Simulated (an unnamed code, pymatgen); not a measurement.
# ThGa2: relaxed cells against the measured structure

A determination of ThGa2 (Journal of the Less-Common Metals 104 15 1984; from the Crystallography Open Database) has the symmetry I4_1/amd by its coordinates and, in the standard setting, a = 4.2470 Å, c = 14.7010 Å; the temperature isn't stated. Of 1 other database entry left by a screen for date, conditions and known doubts (one for each paper, copies merged, outliers from papers on other subjects dropped), 1 agrees within 0.3 % on the edges; its volume differs by -0.7 %. The database also has entries of this formula in P6/mmm, which weren't examined. The calculations give a static lattice, without the thermal and zero-point expansion that the measured cell holds, so a cell somewhat smaller than measured can be the better one. How near does each level of theory come, and at what cost?

Calculated with the unnamed code; plane-wave DFT, scalar-relativistic, without spin-orbit coupling; levels PBEsol, r2SCAN, r2SCAN-D4 and r2SCAN+rVV10, program as each step says.

### Step 1. Set-up

The structure is tetragonal, space group I4_1/amd (No. 141). The conventional cell has a = 4.247 Å, b = 4.247 Å, c = 14.701 Å, α = 90.00°, β = 90.00°, γ = 90.00°. Nearest to Th lie 12 Ga at 3.24 Å. Ga has 3 Ga at 2.45 Å and 6 Th at 3.24 Å nearest. Farther neighbours are not listed.

### Step 2. PBEsol, the base run

The work starts with PBEsol at the base settings of this series. The cutoff is 420 eV.

input.yaml reads:

```yaml
crystal:
  lattice:
    - [-2.1235, 2.1235, 7.3505]
    - [2.1235, -2.1235, 7.3505]
    - [2.1235, 2.1235, -7.3505]
  atoms:
    - { symbol: Th, position: [0.0, 0.0, 0.0] }
    - { symbol: Th, position: [0.75, 0.25, 0.5] }
    - { symbol: Ga, position: [0.4166, 0.4166, 0.0] }
    - { symbol: Ga, position: [0.1666, 0.6666, 0.5] }
    - { symbol: Ga, position: [0.3334, 0.8334, 0.5] }
    - { symbol: Ga, position: [0.5834, 0.5834, 0.0] }
kpoints:
  mp_grid: { grid: [11, 11, 11] }
scf:
  occupations: { method: fermi_dirac, width: 0.05 }
hamiltonian:
  xc: pbesol
  pseudopotentials: { kind: paw }
relax:
  f_tol: 0.01
  max_steps: 60
  cell: { stress_tol: 0.02 }
output:
  forces: true
  stress: true
```

Started as:

```console
$ dft run input.yaml --threads 2 --pin off --max-ram 4096MiB --backend cpu --events-out ev --progress --plain --runs-dir out
```

Numbers of over 12 decimals in the logs are rounded to 6 here.

Log:

```text
basis.fft_grid_basis auto: the FFT boxes are laid along the combinations [[1, 0, 1], [0, 1, 1], [0, 0, 1]] of the cell's own vectors, 4.247, 4.247 and 7.940 Å long. The dense box has 30×30×54 points. Along the cell's own vectors, as sized, it would have 54×54×54, 3.24 times as many. Of the 16 symmetry operations that the crystal satisfies within crystal.symmetry.tolerance (time reversal apart; of a slab, those that k [...]
Engine: dft, aarch64-unknown-linux-gnu
Pseudopotentials: kind: paw
Pseudopotential: Th, paw, valence charge 12, recommended cutoff 420 eV (normal), Th.paw
Pseudopotential: Ga, paw, valence charge 13, recommended cutoff 420 eV (normal), Ga.paw
Functional definition: PBEsol
  exchange = pbesol_x
  correlation = pbesol_c
Crystal: 6 atoms, lattice volume = 132.581 Å³
Basis set: ecut = 420 eV, 2593 PW (Γ), FFT grids on a1+a3, a2+a3, a3, exchange–correlation on 60×60×108 points (8 copies of the dense FFT grid, shifted against one another)
Bands: 46, of which v1, the nominal top of the filled ones, is band 38 counted from 1 (37 counted from 0)
Symmetry: 16 space group operations
Space group: I41/amd (ITA 141), of the structure as read, at distance tolerance 5.1e-5 Å
k-points: 126 of 1331
Non-local potential: Th, projectors of the file, l = 0: 3, l = 1: 2, l = 2: 2, l = 3: 3
Non-local potential: Ga, projectors of the file, l = 0: 2, l = 1: 2, l = 2: 3, l = 3: 1
PAW form: soft (Blöchl's): semilocal exchange-correlation on the pseudo side does not see the compensation charge
PAW frozen core: Th, regenerated for the run's functional, and the local potential with it (the file was generated under x = pbe(κ = 0.804, μ = 0.219515), c = pbe(β = 0.066725))
PAW frozen core: Ga, regenerated for the run's functional, and the local potential with it (the file was generated under x = pbe(κ = 0.804, μ = 0.219515), c = pbe(β = 0.066725))
PAW one-centre angular grid: Th, 590 points (default); XC on 64 Gauss nodes
PAW one-centre angular grid: Ga, 590 points (default); XC on 64 Gauss nodes
Initial density: superposition of atomic densities (neutral atoms: chi_scale 0, normalization atom), corrected by the library's trained network
Initial wavefunctions: pseudopotential atomic-orbital guess
Functional: x = pbesol(κ = 0.804, μ = 0.123457), c = pbesol(β = 0.046)
SCF iter   1: F=—  HF=-41089.047804 eV  |F-HF|=—  |Δ(HF+E_count)|=         —  Δρ=3.27e-3  dr2=8.81e-3  ethr=1.77e-3  ⟨swp⟩=5.3  Hψ=24151  notcnv=0
preconditioner: auto → Kerker (q_TF=auto, 2.487 Å⁻¹)  [metal: Δε(μ)=0.027 eV  Ē_g=13.392 eV  σ=0.050 eV  W_gap=0.13  n_scr=32 (ndim 8)  ℏωp=27.4 eV  f_vac=0.000  D(μ)=0.91/eV (n_scr^D=2)]
SCF iter   2: F=—  HF=-41089.046086 eV  |F-HF|=—  |Δ(HF+E_count)|=   1.72e-3  Δρ=1.50e-3  dr2=2.27e-3  ethr=1.16e-5  ⟨swp⟩=2.3  Hψ=12469  notcnv=0  defer=4
SCF iter   3: F=—  HF=-41089.045801 eV  |F-HF|=—  |Δ(HF+E_count)|=   2.85e-4  Δρ=9.24e-4  dr2=9.23e-4  ethr=2.99e-6  ⟨swp⟩=2.2  Hψ=9670  notcnv=0  defer=4
SCF iter   4: F=—  HF=-41089.045643 eV  |F-HF|=—  |Δ(HF+E_count)|=   1.58e-4  Δρ=1.54e-4  dr2=5.05e-5  ethr=1.21e-6  ⟨swp⟩=2.0  Hψ=10323  notcnv=0  defer=4
SCF iter   5: F=—  HF=-41089.045635 eV  |F-HF|=—  |Δ(HF+E_count)|=   7.11e-6  Δρ=2.32e-5  dr2=1.01e-6  ethr=6.65e-8  ⟨swp⟩=2.0  Hψ=7033  notcnv=0  defer=4
SCF iter   6: F=—  HF=-41089.045636 eV  |F-HF|=—  |Δ(HF+E_count)|=   9.72e-8  Δρ=8.20e-6  dr2=1.06e-7  ethr=1.33e-9  ⟨swp⟩=2.0  Hψ=10627  notcnv=0  defer=4
SCF iter   7: F=-41089.045635 eV  HF=-41089.045635 eV  |F-HF|=2.20e-9  |Δ(HF+E_count)|=   1.18e-8  Δρ=1.70e-6  dr2=4.75e-9  ethr=1.32e-10  ⟨swp⟩=4.4  Hψ=17858  notcnv=0
SCF 1 converged in 7 iterations: F = -41089.045635 eV  dr2 = 4.75e-9
  greatest PAW one-centre occupation: 0.994 electrons in one spin orbital (limit 2), on the Ga atom at site 4 (counted from 0), in its partial waves of l = 2
relax step   1: F+E_penalty+E_count = -41089.04563549 eV  Δ(F+E_penalty+E_count) = +0.000e0 eV  max|allowed force component| = 4.569e-2 eV/Å  Δτ_max = 0.0000 Å  P = -2.422 GPa  Ω = 132.581 Å³  (7 SCF iters, dr2 threshold 1.00e-7 eV, accepted)
[...]
relax step   2: F+E_penalty+E_count = -41089.06232840 eV  Δ(F+E_penalty+E_count) = -1.669e-2 eV  max|allowed force component| = 6.744e-3 eV/Å  Δτ_max = 0.0045 Å  P = +1.420 GPa  Ω = 127.669 Å³  energy of the carried Pulay correction = +8.850e-4 eV  (6 SCF iters, dr2 threshold 6.00e-7 eV, accepted)
[...]
relax step   3: F+E_penalty+E_count = -41089.07079774 eV  Δ(F+E_penalty+E_count) = -8.469e-3 eV  max|allowed force component| = 1.365e-2 eV/Å  Δτ_max = 0.0022 Å  P = +0.072 GPa  Ω = 129.336 Å³  energy of the carried Pulay correction = +5.810e-4 eV  (5 SCF iters, dr2 threshold 6.00e-7 eV, accepted)
[...]
relax step   4: F+E_penalty+E_count = -41089.07104577 eV  Δ(F+E_penalty+E_count) = -2.480e-4 eV  max|allowed force component| = 5.355e-3 eV/Å  Δτ_max = 0.0003 Å  P = +0.002 GPa  Ω = 129.402 Å³  energy of the carried Pulay correction = +5.691e-4 eV  (4 SCF iters, dr2 threshold 2.59e-7 eV, accepted)
[...]
relax step   5: F+E_penalty+E_count = -41089.07047643 eV  Δ(F+E_penalty+E_count) = +5.693e-4 eV  max|allowed force component| = 5.383e-3 eV/Å  Δτ_max = 0.0000 Å  P = +0.003 GPa  Ω = 129.402 Å³  stress off target by 1.55e-2 GPa  SCF on the basis re-selected at this cell (its energy is not comparable with the rows above)  (7 SCF iters)
basis re-selected at this cell: Δ(F+E_penalty+E_count) = +5.693e-4 eV, ΔP = +0.002 GPa vs the last step (what re-selecting the basis moved, of the pressure what is left beyond the Pulay correction that the steps carried, after the strain that the cell walked since its last selection, with what the two solves' SCF thresholds leave and, on support functions, any second-order correction that the steps lacked; it is no m [...]
SCF converged after 7 iterations
Free energy (F): -41089.070476 eV
Harris-Foulkes:  -41089.070476 eV  (|F-HF|=0.00e0)
Internal energy: -41089.062659 eV  (E = F + TS)
E sigma→0 (E₀):  -41089.066568 eV
Entropy (-TS):   -0.007818 eV (-1.303 meV/atom)
Fermi energy:    13.471068 eV
--- Per-component energies (eV) ---
  E_band       = -9.478656
  E_kinetic    = 916.844378
  E_local      = -8369.820191  (includes V_loc(G=0)·N_el)
  E_nonlocal   = 2009.269170
  E_hartree    = 3875.222209
  E_xc         = -1052.811521
  E_vxc        = -596.649634  (∫ρ·V_xc dr)
  E_paw        = -31532.817413  (= ΣΔE_a)
  E_vpaw       = -1719.566272  (= ΣTr[D̂ρ^β])
  E_aug_tail   = -0.000468  (compensation charges beyond the density's cutoff)
  E_ewald      = -6938.675390
  E_core_change = 3.726569  (= ΣΔE_core)
  E_smearing   = -0.007818  (= −TS)
  E_closure    = -0.000000  (closes the sum)
  Σ components = -41089.070476   (vs F -41089.070476, Δ=0.00e0)
--- Forces (eV/Å), atoms counted from 1 ---
  atom   1  Th     0.00000000     0.00000000     0.00000000
  atom   2  Th     0.00000000    -0.00000000     0.00000000
  atom   3  Ga     0.00000000    -0.00000000    -0.00538313
  atom   4  Ga     0.00000000    -0.00000000    -0.00538313
  atom   5  Ga     0.00000000    -0.00000000     0.00538313
  atom   6  Ga    -0.00000000    -0.00000000     0.00538313
  max |Σ_I F_I| component: 3.30e-17 eV/Å
--- Stress (GPa, compression-positive) ---
       -0.002896       0.000000       0.000000
        0.000000      -0.002896      -0.000000
        0.000000      -0.000000       0.015476
  P = ⅓ Tr σ = 0.0032 GPa (0.032 kbar)
--- Relaxed structure (4 steps of the walk, 4 accepted, 1 SCFs on fresh bases) ---
  F+E_penalty+E_count = -41089.07047643 eV   max|allowed force component| = 5.383e-3 eV/Å   (the final SCF, on the basis selected at the relaxed cell)
  cell:  # Å, volume = 129.4017 Å³
    - [-2.106779, 2.106779, 7.288567]
    - [2.106779, -2.106779, 7.288567]
    - [2.106779, 2.106779, -7.288567]
  atoms:
    - { symbol: Th, position: [0, 0, 0] }
    - { symbol: Th, position: [0.75, 0.25, 0.5] }
    - { symbol: Ga, position: [0.416776, 0.416776, 0] }
    - { symbol: Ga, position: [0.166776, 0.666776, 0.5] }
    - { symbol: Ga, position: [0.333224, 0.833224, 0.5] }
    - { symbol: Ga, position: [0.583224, 0.583224, 0] }
```

The job ended after 3.8 min (2 threads of Arm Neoverse N1, shared host; peak memory 0.81 GiB; 7.5 min of CPU time).

The PAW files were generated with PBE; the program regenerates their frozen core and local potential for this functional.

Relaxation path:

| step | energy less that of the first step (eV) | largest force component (eV/Å) | pressure (GPa) | volume (Å³) |
| --- | --- | --- | --- | --- |
| 1 | 0.0000 | 0.0457 | -2.42 | 132.58 |
| 2 | -0.0167 | 0.0067 | 1.42 | 127.67 |
| 3 | -0.0252 | 0.0137 | 0.07 | 129.34 |
| 4 | -0.0254 | 0.0054 | 0.00 | 129.40 |
| 5* | -0.0248 | 0.0054 | 0.00 | 129.40 |

Relaxation steps marked * repeat the geometry before them on a plane-wave basis chosen anew for their cell, so energy and pressure can jump there.

Forces are held to the 16 operations that the run works with; a distortion that breaks them can't arise in this run.

| conventional cell, symmetrised | before | after | change |
| --- | --- | --- | --- |
| a (Å) | 4.247 | 4.214 | -0.8 % |
| b (Å) | 4.247 | 4.214 | -0.8 % |
| c (Å) | 14.701 | 14.577 | -0.8 % |
| volume (Å³/atom) | 22.10 | 21.57 | -2.4 % |

The relaxed structure:

```xyz
6
Lattice="-2.1068 2.1068 7.2886 2.1068 -2.1068 7.2886 2.1068 2.1068 -7.2886" Properties=species:S:1:pos:R:3 pbc="T T T"
Th    0.0000    0.0000    0.0000
Th    0.0000    2.1068    3.6443
Ga    0.0000    0.0000    6.0754
Ga    2.1068    0.0000    2.4311
Ga    2.1068    0.0000    4.8574
Ga    0.0000    0.0000    8.5017
```

Conventional cell: a = 4.2136 Å (-0.79 %), c = 14.5771 Å (-0.84 %); volume 21.567 Å³ an atom.

PBEsol: volume error -2.4 %.

### Step 3. r2SCAN

The meta-GGA r2SCAN adds the kinetic-energy density and is more flexible than a GGA; it wants a higher cutoff. The cutoff is 500 eV.

input.yaml: that of step 2 with these lines changed.

```diff
@@ -17,3 +17,3 @@
 hamiltonian:
-  xc: pbesol
+  xc: r2scan
   pseudopotentials: { kind: paw }
```

Log:

```text
[...]
Crystal: 6 atoms, lattice volume = 132.581 Å³
Basis set: ecut = 500 eV, 3371 PW (Γ), FFT grids on a1+a3, a2+a3, a3, exchange–correlation on 128×128×240 points (64 copies of the dense FFT grid, shifted against one another)
Bands: 46, of which v1, the nominal top of the filled ones, is band 38 counted from 1 (37 counted from 0)
[... 1 set-up line left out ...]
[...]
cell:  # Å, volume = 133.0647 Å³
    - [-2.132248, 2.132248, 7.316903]
    - [2.132248, -2.132248, 7.316903]
    - [2.132248, 2.132248, -7.316903]
  atoms:
    - { symbol: Th, position: [0, 0, 0] }
    - { symbol: Th, position: [0.75, 0.250000, 0.5] }
    - { symbol: Ga, position: [0.416662, 0.416662, 0] }
    - { symbol: Ga, position: [0.166662, 0.666662, 0.5] }
    - { symbol: Ga, position: [0.333338, 0.833338, 0.5] }
    - { symbol: Ga, position: [0.583338, 0.583338, 0] }
[key lines of the parts left out:]
SCF converged after 7 iterations
Free energy (F): -41654.631435 eV
Fermi energy:    13.265359 eV
P = ⅓ Tr σ = 0.0008 GPa (0.008 kbar)
```

Run time: 8 min. Hardware: 2 threads; peak memory 1.1 GiB.

The PAW files were generated with PBE; the program regenerates their frozen core for this functional.

Conventional cell: a = 4.2645 Å (+0.41 %), c = 14.6338 Å (-0.46 %); volume 22.177 Å³ an atom.

r2SCAN: volume error +0.4 %, against -2.4 % for PBEsol; the edges move by 1.21 % at most.

### Step 4. PBEsol, fixed cell

Holding the measured cell shows how hard the functional pushes on it, and relaxing the atoms shows whether the given positions are at rest.

input.yaml: that of step 3 with these lines changed.

```diff
@@ -17,3 +17,3 @@
 hamiltonian:
-  xc: r2scan
+  xc: pbesol
   pseudopotentials: { kind: paw }
@@ -22,3 +22,2 @@
   max_steps: 60
-  cell: { stress_tol: 0.02 }
 output:
```

Log:

```text
[...]
--- Relaxed structure (3 steps of the walk, 3 accepted, 0 SCFs on fresh bases) ---
  F+E_penalty+E_count = -41089.04588116 eV   max|allowed force component| = 1.041e-4 eV/Å
  atoms:
    - { symbol: Th, position: [0, 0, 0] }
    - { symbol: Th, position: [0.75, 0.250000, 0.5] }
    - { symbol: Ga, position: [0.416783, 0.416783, 0] }
    - { symbol: Ga, position: [0.166783, 0.666783, 0.5] }
    - { symbol: Ga, position: [0.333217, 0.833217, 0.5] }
    - { symbol: Ga, position: [0.583217, 0.583217, 0] }
[key lines of the parts left out:]
SCF converged after 3 iterations
Free energy (F): -41089.045881 eV
Fermi energy:    13.099195 eV
P = ⅓ Tr σ = -2.4208 GPa (-24.208 kbar)
```

Wall time 91 s (2 threads); peak memory 0.81 GiB.

Fixed cell: the pressure is -2.4 GPa, so this level wants a smaller cell; atoms move by 0.003 Å at most.

### Step 5. r2SCAN-D4

Semilocal functionals miss long-range dispersion, so an attractive term is added, which should shrink the cell. D4 scales its coefficients with the atomic charges, which D3 doesn't. The cutoff is 500 eV.

input.yaml: that of step 4 with these lines changed.

```diff
@@ -17,4 +17,5 @@
 hamiltonian:
-  xc: pbesol
+  xc: r2scan
   pseudopotentials: { kind: paw }
+  dispersion: d4
 relax:
@@ -22,2 +23,3 @@
   max_steps: 60
+  cell: { stress_tol: 0.02 }
 output:
```

Log:

```text
[...]
Crystal: 6 atoms, lattice volume = 132.581 Å³
Basis set: ecut = 500 eV, 3371 PW (Γ), FFT grids on a1+a3, a2+a3, a3, exchange–correlation on 128×128×240 points (64 copies of the dense FFT grid, shifted against one another)
Bands: 46, of which v1, the nominal top of the filled ones, is band 38 counted from 1 (37 counted from 0)
[... 1 set-up line left out ...]
[...]
cell:  # Å, volume = 131.6446 Å³
    - [-2.124006, 2.124006, 7.295107]
    - [2.124006, -2.124006, 7.295107]
    - [2.124006, 2.124006, -7.295107]
  atoms:
    - { symbol: Th, position: [0, 0, 0] }
    - { symbol: Th, position: [0.75, 0.250000, 0.5] }
    - { symbol: Ga, position: [0.416668, 0.416668, 0] }
    - { symbol: Ga, position: [0.166668, 0.666668, 0.5] }
    - { symbol: Ga, position: [0.333332, 0.833332, 0.5] }
    - { symbol: Ga, position: [0.583332, 0.583332, 0] }
[key lines of the parts left out:]
SCF converged after 7 iterations
Free energy (F): -41655.648581 eV
Fermi energy:    13.427471 eV
P = ⅓ Tr σ = -0.0042 GPa (-0.042 kbar)
```

Wall time 7.8 min (2 threads); peak memory 1.1 GiB; 16 min of CPU time.

Conventional cell: a = 4.2480 Å (+0.02 %), c = 14.5902 Å (-0.75 %); volume 21.941 Å³ an atom.

r2SCAN-D4: volume error -0.7 %, against +0.4 % for r2SCAN; the edges move by 0.39 % at most.

### Step 6. r2SCAN+rVV10

A dispersion term is added to r2SCAN, to see how much it pulls the cell in. rVV10 is a nonlocal functional of the density, not a sum over atom pairs. The cutoff is 500 eV.

input.yaml: that of step 5 with these lines changed.

```diff
@@ -19,3 +19,3 @@
   pseudopotentials: { kind: paw }
-  dispersion: d4
+  dispersion: rvv10
 relax:
```

Log:

```text
[...]
Crystal: 6 atoms, lattice volume = 132.581 Å³
Basis set: ecut = 500 eV, 3371 PW (Γ), FFT grids on a1+a3, a2+a3, a3, exchange–correlation on 144×144×288 points (64 copies of the dense FFT grid, shifted against one another)
Bands: 46, of which v1, the nominal top of the filled ones, is band 38 counted from 1 (37 counted from 0)
[... 1 set-up line left out ...]
[...]
cell:  # Å, volume = 131.6468 Å³
    - [-2.123847, 2.123847, 7.296325]
    - [2.123847, -2.123847, 7.296325]
    - [2.123847, 2.123847, -7.296325]
  atoms:
    - { symbol: Th, position: [0, 0, 0] }
    - { symbol: Th, position: [0.75, 0.25, 0.5] }
    - { symbol: Ga, position: [0.416671, 0.416671, 0] }
    - { symbol: Ga, position: [0.166671, 0.666671, 0.5] }
    - { symbol: Ga, position: [0.333329, 0.833329, 0.5] }
    - { symbol: Ga, position: [0.583329, 0.583329, 0] }
[key lines of the parts left out:]
SCF converged after 7 iterations
Free energy (F): -41643.123263 eV
Fermi energy:    13.403416 eV
P = ⅓ Tr σ = -0.0033 GPa (-0.033 kbar)
```

Wall time 7.6 min (2 threads); peak memory 1.3 GiB.

Conventional cell: a = 4.2477 Å (+0.02 %), c = 14.5927 Å (-0.74 %); volume 21.941 Å³ an atom.

r2SCAN+rVV10: volume error -0.7 %, against +0.4 % for r2SCAN; the edges move by 0.39 % at most.

### Step 7. Side by side

| run | Δa (%) | Δc (%) | c/a | ΔV (%) | largest atom shift from the start (Å) | wall time |
| --- | --- | --- | --- | --- | --- | --- |
| PBEsol | -0.79 | -0.84 | 3.4596 | -2.4 | 0.003 | 3.8 min |
| r2SCAN | +0.41 | -0.46 | 3.4315 | +0.4 | 0.001 | 8 min |
| r2SCAN-D4 | +0.02 | -0.75 | 3.4346 | -0.7 | 0.001 | 7.8 min |
| r2SCAN+rVV10 | +0.02 | -0.74 | 3.4354 | -0.7 | 0.001 | 7.6 min |

The measured c/a is 3.4615. Shifts are changes of fractional coordinates times the final cell. The unnamed code times are on 2 threads of Arm Neoverse N1, shared host.

### Step 8. What came out

```
measured volume                            : 22.097 Å³ an atom
range over the levels shown, base settings : -2.4 to +0.4 %
a, r2SCAN                                  : 4.2645 Å (measured 4.2470 Å)
c, r2SCAN                                  : 14.6338 Å (measured 14.7010 Å)
```

Among the levels shown here at base settings, nearest the measured volume is r2SCAN (+0.4 %) and furthest PBEsol (-2.4 %). Thermal and zero-point motion add to the measured volume, from a few tenths of a percent in stiff or open networks to a few percent in soft salts, soft metals and crystals of the lightest elements, and a static lattice lacks it, so the fair target lies somewhat below the measured value, by an amount that wasn't calculated. The other entries differ from the reference by up to 0.7 % in volume. The order among levels that lie close together is therefore not settled, and convergence was looked at for the base level at most. Dispersion changes the volume by -1.1 points in r2SCAN-D4 and -1.1 points in r2SCAN+rVV10. Pairwise terms ignore metallic screening; in a metal they tend to overbind, and a gain from them may be a cancelling of errors. No denser mesh or higher cutoff was run at the base level, so convergence in that isn't shown. No run shown here has spin-orbit coupling, which can matter for elements this heavy. Among the unnamed-code levels shown, wall times run from 3.8 min (PBEsol) to 8 min (r2SCAN); they depend on the number of relaxation steps and on a shared host as well as on the functional. The series held 1 more run that this account leaves out. A further level at base settings is among them, so «nearest», «furthest» and the ranges hold for the levels shown alone.

[Logs are printed without paths, hosts, clocks, repeated set-up lines and the standing remarks that a program may print on its own settings, such as how far it seeks lower states.]

[Hosts, paths, dates, database ids (printed as entryN), source tags and the programs' standing remarks are cut or masked in the printed files.]

[Quantum ESPRESSO's closing line is left out.]
